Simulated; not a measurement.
**Formation energy and levels of the hydrogen interstitial H_i (bond centre, by Cl) in KCl (Fm-3m)**

Wanted: the transition levels of a hydrogen interstitial in KCl (Fm-3m), from a cell of 54 host atoms with 1 H put in.

Main program and level: unnamed code; place-levels on PBEsol runs: charge-transition levels and formation energies with image-charge correction and potential alignment at the atomic sites.

## (1) Set-up

The cell holds 55 atoms: 27 K, 27 Cl and 1 H. Cell: a = 13.243 Å, b = 13.243 Å, c = 13.243 Å, α = 60.0°, β = 60.0°, γ = 60.0°. It derives from KCl (space group Fm-3m). Nearest the centre at fractional (0.431, 0.569, 0.569): H55 at 0.00 Å, Cl28 at 1.29 Å, K35 at 1.83 Å, K51 at 3.38 Å, K47 at 3.38 Å, K29 at 3.38 Å, K33 at 3.38 Å, Cl16 at 3.62 Å.

Known beforehand: the electronic dielectric constant, 2.38, and the static one, 5.25, from a response run on this crystal (DFPT, PBEsol) at that run's own cell.

The cell's shortest repeat is 13.2 Å.

## (2) The runs of each charge state

Levels follow from differences of total energies between charge states, each relaxed by itself.

Each atom starts 0.05 Å or so off its site in a random direction: a symmetric start keeps its symmetry, and would miss off-centre moves and Jahn–Teller distortions. Forces are taken at one point at (¼, ¼, ¼). The cell holds 1 electron more than the neutral one, with a uniform background that keeps it neutral on the whole.

The sampling was tested on the host first: at the k-points planned (1x1x1 shifted 0.25 0.25 0.25) its energy lies 0.001 eV an atom from the dense-mesh value, under the bound of 0.02 eV set for this test; that bounds the host's error, not the defect's.

One state's input; the others differ in charge, spin, start and seed, and in occupations where the table says so.

File qm1.relax/input.yaml:

```yaml
crystal:
  lattice:
    - [0.0, 9.36444517, 9.36444517]
    - [9.36444517, 0.0, 9.36444517]
    - [9.36444517, 9.36444517, 0.0]
  atoms:
    - { symbol: K, position: [0.0, 0.0, 0.0] }
    - { symbol: Cl, position: [0.16666667, 0.16666667, 0.16666667] }
[... 7 atom lines left out ...]
    - { symbol: Cl, position: [0.16666667, 0.5, 0.5] }
[... 1 atom line left out ...]
    - { symbol: Cl, position: [0.16666667, 0.5, 0.83333333] }
[... 3 atom lines left out ...]
    - { symbol: Cl, position: [0.16666667, 0.83333333, 0.5] }
    - { symbol: K, position: [0.0, 0.66666667, 0.66666667] }
[... 3 atom lines left out ...]
    - { symbol: K, position: [0.33333333, 0.0, 0.33333333] }
[... 2 atom lines left out ...]
    - { symbol: Cl, position: [0.5, 0.16666667, 0.83333333] }
    - { symbol: K, position: [0.33333333, 0.33333333, 0.0] }
[... 2 atom lines left out ...]
    - { symbol: Cl, position: [0.5, 0.5, 0.5] }
    - { symbol: K, position: [0.33333333, 0.33333333, 0.66666667] }
    - { symbol: Cl, position: [0.5, 0.5, 0.83333333] }
[... 1 atom line left out ...]
    - { symbol: Cl, position: [0.5, 0.83333333, 0.16666667] }
    - { symbol: K, position: [0.33333333, 0.66666667, 0.33333333] }
    - { symbol: Cl, position: [0.5, 0.83333333, 0.5] }
    - { symbol: K, position: [0.33333333, 0.66666667, 0.66666667] }
[... 9 atom lines left out ...]
    - { symbol: K, position: [0.66666667, 0.33333333, 0.33333333] }
    - { symbol: Cl, position: [0.83333333, 0.5, 0.5] }
    - { symbol: K, position: [0.66666667, 0.33333333, 0.66666667] }
[... 3 atom lines left out ...]
    - { symbol: K, position: [0.66666667, 0.66666667, 0.33333333] }
[... 1 atom line left out ...]
    - { symbol: K, position: [0.66666667, 0.66666667, 0.66666667] }
[... 1 atom line left out ...]
    - { symbol: H, position: [0.431039, 0.568961, 0.568961] }
  host:
    repeats: [3, 3, 3]
    atoms:
      - { symbol: K, position: [0.0, 0.0, 0.0] }
      - { symbol: Cl, position: [0.5, 0.5, 0.5] }
total_charge: -1
basis:
  ecutwfc: 420
  xc_grid: 2
hamiltonian:
  xc: pbesol
kpoints:
  mp_grid: { grid: [1, 1, 1], shift: [0.25, 0.25, 0.25] }
scf:
  occupations: { method: fixed }
  max_iter: 60
output:
  forces: true
  charged_corrections:
    epsilon: 2.38
    static_epsilon: 5.25
    defect_position: [0.431039, 0.568961, 0.568961]
relax:
  f_tol: 0.02
  max_steps: 80
  random_displacement: { amplitude: 0.05, seed: 1370 }
checkpoint:
  write: "../qm1.relax.run"
  compress: false
  write_wavefunctions: true
  write_every: 100000
```

Command:

```bash
> dft run input.yaml --threads 4 --pin off --max-ram 14131MiB --backend cpu --events-out ev --progress --plain --runs-dir out
```

The relaxed structure is kept and the sampling changed to a 2×2×2 shifted mesh.

The run of this state that the levels use, under PBEsol:

File qm1.point/input.yaml:

```yaml
crystal:
  checkpoint: "../qm1.relax.run"
  host: checkpoint
total_charge: -1
basis:
  ecutwfc: 420
  xc_grid: 2
hamiltonian:
  xc: pbesol
kpoints:
  mp_grid: { grid: [2, 2, 2], shift: [0.5, 0.5, 0.5] }
scf:
  occupations: { method: fermi_dirac, width: 0.01 }
  max_iter: 60
output:
  forces: true
  eigenvalues: true
  charged_corrections:
    epsilon: 2.38
    static_epsilon: 5.25
    defect_position: [0.431039, 0.568961, 0.568961]
  eigenstates: { localisation: true }
  populations: true
  band_densities: [{ bands: [v1, v1] }, { bands: [c1, c1] }]
  write_density: true
  write_potential: true
  volumetric_format: npy
checkpoint:
  read: "../qm1.relax.run"
  write: "../qm1.point.run"
  compress: false
  write_wavefunctions: false
  write_every: 100000
```

Relaxations under PBEsol at one point at (¼, ¼, ¼); times on 4 threads of Arm Neoverse V2, shared host:

```
charge  moment (μB)  occupations    outcome  steps  largest displacement against the far atoms (Å)     time
    −1            0        fixed  converged     16                                            2.21  3.4 min
     0            1        fixed  converged     17                                            2.23    9 min
    +1            0        fixed  converged     18                                            1.58  3.8 min
```

Single points under PBEsol at a 2×2×2 shifted mesh; times on 4 threads of Arm Neoverse V2, shared host:

```csv
charge,moment (μB),occupations,outcome,time
−1,0,fermi-dirac,converged,2.1 min
0,1,fermi-dirac,converged,4.1 min
+1,0,fermi-dirac,converged,1.9 min
```

Distances (Å) from H55 to the nearest atoms after relaxation with PBEsol:

```
charge  moment (μB)       1.       2.      3.      4.       5.       6.
    −1            0   K 2.45   K 2.46  K 2.46  K 2.46  Cl 3.06  Cl 3.06
     0            1   K 2.71   K 2.72  K 2.72  K 2.72  Cl 2.73  Cl 2.73
    +1            0  Cl 1.57  Cl 1.57  K 2.68  K 2.69  Cl 3.81  Cl 3.82
```

## (3) Levels against the band edges, PBEsol

A charged cell interacts with its images and the background, and its potential has another zero than the host's. place-levels removes the first by a point-charge model, screened by the static dielectric constant since the ions have relaxed around the charge, and the second by comparing potentials at atoms far from the defect.

The host is a run of the defect-free crystal in the same cutoffs, grids and k-points, so that basis and sampling errors cancel in part in the differences. The host is run in a cell of 2 atoms on a matching mesh. Its band edges are searched through the zone by a band path, so the gap is smaller than, or equal to, that on the mesh. Chemical potentials are energies per atom of H (H2 molecule), run with the same functional and cutoff.

File levels.point.yaml:

```yaml
host:
  run: host.point.run
states: [qm1.point.run, q0_M1.point.run, qp1.point.run]
geometry_from:
  qm1.point.run: qm1.relax.run
  q0_M1.point.run: q0_M1.relax.run
  qp1.point.run: qp1.relax.run
chemical_potentials:
  H:
    energy: -15.609288
    dataset: "<sha256 of the dataset>"
epsilon: 2.38
static_epsilon: 5.25
vertical:
  - { from: qm1.point.run, to: qm1.point_neutral.run }
  - { from: qp1.point.run, to: qp1.point_neutral.run }
```

Command:

```bash
> dft place-levels levels.point.yaml -- --threads 4 --pin off --max-ram 14131MiB
```

Numbers of over 12 decimals in the logs are rounded to 6 here.

The program printed:

```text
[... repeated set-up lines and file paths are left out, and long positions are rounded to six places ...]
(+1/0) 3.448 eV above the valence edge, 1.656 eV under the conduction edge; not on the lower envelope
(0/-1) 3.266 eV above the valence edge, 1.837 eV under the conduction edge; not on the lower envelope
(+1/-1) 3.357 eV above the valence edge, 1.746 eV under the conduction edge: charges between them are lowest nowhere
formation energy of charge +1: -1.177 eV with the Fermi level at the valence edge
formation energy of charge 0: +2.271 eV with the Fermi level at the valence edge
formation energy of charge -1: +5.537 eV with the Fermi level at the valence edge
vertical -1 to 0: no energy, since no alignment is typed
  the change from vertical[0].from (qm1.point.run) to vertical[0].to (qm1.point_neutral.run): by its potential at epsilon 2.38 it stands at 0.565 0.568 0.568, with an rms radius of about 1.5 Å (0.9 0.9 0.9 Å across the planes of the cell's vectors); [...]
vertical +1 to 0: no energy, since no alignment is typed
  the change from vertical[1].from (qp1.point.run) to vertical[1].to (qp1.point_neutral.run): by its potential at epsilon 2.38 it stands at 0.358 0.501 0.641, with an rms radius of about 6.3 Å (4.2 2.3 4.2 Å across the planes of the cell's vectors); [...]
  edges by pbesol, gap 5.103 eV; the host is sampled to repeats of 26.49 Å
  the defect's cells are sampled to repeats of 26.49 Å, like sampling
  charge +1: -69697.7451 eV with its correction of +0.310 eV, at epsilon 5.25, aligned at sites: -0.0256 eV, mean over 14 atomic sites at or beyond 6.62 Å from the defect at [0.4310, 0.5690, 0.5690], with -0.028366 for the charge's moments and without [...]
  charge 0: +0.000 eV for its dipole among its images, +0.000 omitted
  charge -1: -69689.1363 eV with its correction of +0.301 eV, at epsilon 5.25, aligned at sites: +0.0345 eV, mean over 14 atomic sites at or beyond 6.62 Å from the defect at [0.4310, 0.5690, 0.5690], with -0.003271 for the charge's moments and without [...]
  of states[2] (qp1.point.run): it parts from the run at its places by a charge that spreads by about 4.2 Å along one vector (1.9 Å or more is wide), by its potential at epsilon 2.38, taken for that of held ions (one typed too small widens it), where the cell [...]
  of states[1] (q0_M1.point.run): stability_check_not_made
  of states[0] (qm1.point.run): its displacements don't fall off away from the defect: farther atoms stand 0.021 Å off the host's places. [...]
  of vertical[0].from (qm1.point.run): its displacements don't fall off away from the defect: farther atoms stand 0.021 Å off the host's places. [...]
  of vertical[0].to (qm1.point_neutral.run): its displacements don't fall off away from the defect: farther atoms stand 0.021 Å off the host's places. [...]
  of vertical[1].from (qp1.point.run): its displacements don't fall off away from the defect: farther atoms stand 0.055 Å off the host's places. [...]
  of vertical[1].to (qp1.point_neutral.run): its displacements don't fall off away from the defect: farther atoms stand 0.055 Å off the host's places. [...]
```

It took 0.34 s on 4 threads of Arm Neoverse V2, shared host.

Under PBEsol the gap is 5.10 eV, (+1/0) 3.45, (0/−1) 3.27 eV; the steps are inverted, so the lowest state changes at (+1/−1) 3.36 eV.

Levels between the charges placed, in eV above the valence top:

|  | gap (eV) | (+1/0) | (0/−1) |
| --- | --- | --- | --- |
| PBEsol | 5.10 | 3.45 | 3.27 |

Corrections by state:

```csv
charge,moment (μB),image terms and alignment (eV),band filling (eV),ε used,"over the lowest of its charge, as the program ranks them, band filling apart (eV)"
+1,0.0,0.310,-,5.25,0.000
0,1.0,0.000,-,-,0.000
−1,0.0,0.301,-,5.25,0.000
```

The charged structures listed were also run neutral, and place-levels reads from each pair, by the potential or the spins, how wide the charge is by which they differ; that can be the carrier of either run.

```csv
charge,rms radius (Å),spread where it is widest against the cell (Å),wide from (Å),reading
+1,6.3,4.18,1.87,wide
−1,1.5,0.90,1.87,narrow
```

The neutral runs of these pairs need not share the spin of the lowest neutral state, and very wide values only mean spread over the cell.

From the program's caveats on the states, each cut to its opening words:

- charge +1: it parts from the run at its places by a charge that spreads by about 4.2 Å along one vector (1.9 Å or more is wide), by its potential at epsilon 2.38, taken [...]
- charge +1: the far atoms show a dipole or second moment of the defect's charge, for which the correction takes or leaves out 0.116 eV: further moments aren't read, and [...]
- charge +1: its displacements don't fall off away from the defect: farther atoms stand 0.055 Å off the host's places
- charge 0 (1 μB): flagged: stability check not made
- charge −1: its displacements don't fall off away from the defect: farther atoms stand 0.021 Å off the host's places

Chemical potentials of the elements' reference phases, run alike. Formation energy by charge state (elemental references; gap 5.10 eV):

```
charge  at valence top (eV)  at conduction bottom (eV)  correction included (eV)
    +1                -1.18                       3.93                      0.31
     0                 2.27                       2.27                      0.00
    −1                 5.54                       0.43                      0.30
```

Fermi level (eV), lowest formation energy (eV) and a bar from the least value:
```
     0.00      -1.18 
     0.46      -0.71 ####
     0.93      -0.25 #########
     1.39       0.21 #############
     1.85       0.68 #################
     2.32       1.14 #####################
     2.79       1.61 ##########################
     3.25       2.07 ##############################
     3.71       1.82 ############################
     4.18       1.36 #######################
     4.64       0.90 ###################
     5.10       0.43 ###############
```

## (4) Effect of the sampling

The relaxations' own energies give the levels at their sampling, for comparison.

File levels.relax_mesh.yaml:

```yaml
host:
  run: host.relax.run
states: [qm1.relax.run, q0_M1.relax.run, qp1.relax.run]
chemical_potentials:
  H:
    energy: -15.609288
    dataset: "<sha256 of the dataset>"
```

Command:

```bash
> dft place-levels levels.relax_mesh.yaml -- --threads 4 --pin off --max-ram 14131MiB
```

The program printed:

```text
[...]
formation energy of charge +1: -1.178 eV with the Fermi level at the valence edge
formation energy of charge 0: +2.269 eV with the Fermi level at the valence edge
formation energy of charge -1: +5.521 eV with the Fermi level at the valence edge
  edges by pbesol, gap 5.102 eV; the host is sampled to repeats of 13.24 Å
[... the lines on each state left out ...]
```

Wall time 0.12 s (4 threads).

Levels between neighbouring charges, in eV above the valence top:

```csv
,gap (eV),(+1/0),(0/−1)
"one point at (¼, ¼, ¼)",5.10,3.45,3.25
a 2×2×2 shifted mesh,5.10,3.45,3.27
```

Going from one point at (¼, ¼, ¼) to a 2×2×2 shifted mesh moves the levels that carry no band-filling term by up to 0.01 eV and formation energies against the elements by up to 0.02 eV.

## (5) place-levels, r2SCAN

r2SCAN on the same structure is run to see how far the result rests on the functional, though not on the errors that semilocal functionals share; the sampling changes too, to one point at (¼, ¼, ¼), so differences hold both changes.

qm1.r2scan/input.yaml, as its differences from qm1.point/input.yaml of step 2:

```diff
@@ -5,8 +5,8 @@
 basis:
-  ecutwfc: 420
+  ecutwfc: 500
   xc_grid: 2
 hamiltonian:
-  xc: pbesol
+  xc: r2scan
 kpoints:
-  mp_grid: { grid: [2, 2, 2], shift: [0.5, 0.5, 0.5] }
+  mp_grid: { grid: [1, 1, 1], shift: [0.25, 0.25, 0.25] }
 scf:
@@ -28,4 +28,3 @@
 checkpoint:
-  read: "../qm1.relax.run"
-  write: "../qm1.point.run"
+  write: "../qm1.r2scan.run"
   compress: false
```

Elapsed: 48 s, on 4 threads; peak memory 3.5 GiB.

File levels.r2scan.yaml:

```yaml
host:
  run: host.r2scan.run
  levels_from: { run: edges.r2scan.run }
states: [qm1.r2scan.run, q0_M1.r2scan.run, qp1.r2scan.run]
geometry_from:
  qm1.r2scan.run: qm1.relax.run
  q0_M1.r2scan.run: q0_M1.relax.run
  qp1.r2scan.run: qp1.relax.run
chemical_potentials:
  H:
    energy: -15.945667
    dataset: "<sha256 of the dataset>"
```

Command:

```bash
> dft place-levels levels.r2scan.yaml -- --threads 4 --pin off --max-ram 14131MiB
```

The program printed:

```text
(+1/0) 3.349 eV above the valence edge, 2.563 eV under the conduction edge
(0/-1) 3.728 eV above the valence edge, 2.184 eV under the conduction edge
formation energy of charge +1: -1.027 eV with the Fermi level at the valence edge
formation energy of charge 0: +2.322 eV with the Fermi level at the valence edge
formation energy of charge -1: +6.050 eV with the Fermi level at the valence edge
  edges by r2scan of host.levels_from (edges.r2scan.run), its mesh sampled to repeats of 35.32 Å (the valence edge +0.023 eV and the conduction edge -0.177 eV from those of the host's own run), gap 5.912 eV; the host is sampled to repeats of 13.24 Å
[... the lines on each state left out ...]
```

Run time: 0.22 s. Hardware: 4 threads.

Under r2SCAN the gap is 5.91 eV, (+1/0) 3.35, (0/−1) 3.73 eV.

## (6) Side by side

Levels between neighbouring charges, in eV above each run's own valence top:

```
                                        gap (eV)  (+1/0)  (0/−1)  CPU time a state at this stage (restarts are quicker than cold starts)
            PBEsol, 2×2×2 shifted mesh      5.10    3.45    3.27                                                                  10 min
r2SCAN on PBEsol structures, (¼, ¼, ¼)      5.91    3.35    3.73                                                                 4.8 min
```

## (7) What came out

| Quantity | Value |
| --- | --- |
| gap of the host | 5.10 eV (PBEsol) |
| level (plus 1/0) | 3.45 eV above the valence top, not a change between lowest states |
| level (0/minus 1) | 3.27 eV above the valence top, not a change between lowest states |
| level (plus 1/minus 1) | 3.36 eV above the valence top |
| lowest of the charges placed, just above the valence top (0.02 eV) | +1 |
| lowest of the charges placed, just below the conduction bottom (0.02 eV) | −1 |
| lowest formation energy at mid-gap of the charges run, elemental references | 1.37 eV |

In words: Of the charges placed (−1, 0 and +1), the lowest changes at 3.36 eV (+1/−1) above the valence top, in a gap of 5.10 eV. (+1/−1) passes over charge 0, which lies 0.09 eV above the two there; a lower structure or spin state of it, if missed, would change that. Charges above +1 and below −1 were not placed, so these runs say nothing of levels that involve them. States placed: +1 at 0 μB; 0 at 1 μB; −1 at 0 μB. Other spin states or structures, where not listed, weren't placed. At charge −1, 0 and +1 the atom put in ends up to 2.2 Å from its starting place, so the name tells the start alone and the levels can join different sites. H is taken at its element; compounds, which aren't counted here, bound the chemical potentials and would shift these formation energies. Going from one point at (¼, ¼, ¼) to a 2×2×2 shifted mesh moves the levels that carry no band-filling term by up to 0.01 eV and formation energies against the elements by up to 0.02 eV. What this leaves open: PBEsol makes the gap too small and tends to spread out bound carriers; where a gas molecule sets a chemical potential or the host's formation energy, its binding is uncorrected.

[Logs are printed without paths, hosts, clocks, repeated set-up lines and the standing remarks that a program may print on its own settings, such as how far it seeks lower states.]

[Hosts, paths, dates, database ids (printed as entryN), source tags and the programs' standing remarks are cut or masked in the printed files.]

[Where a table of states has a column of steps, it counts the stored structures, which are thinned; the runs took as many ionic steps or more.]

[A defect's name tells the site on which it was built; relaxed atoms can leave that site.]

[For some hosts the program warned that the k-mesh of the response run may be too coarse for force constants and the static dielectric constant; such warnings are not shown here.]
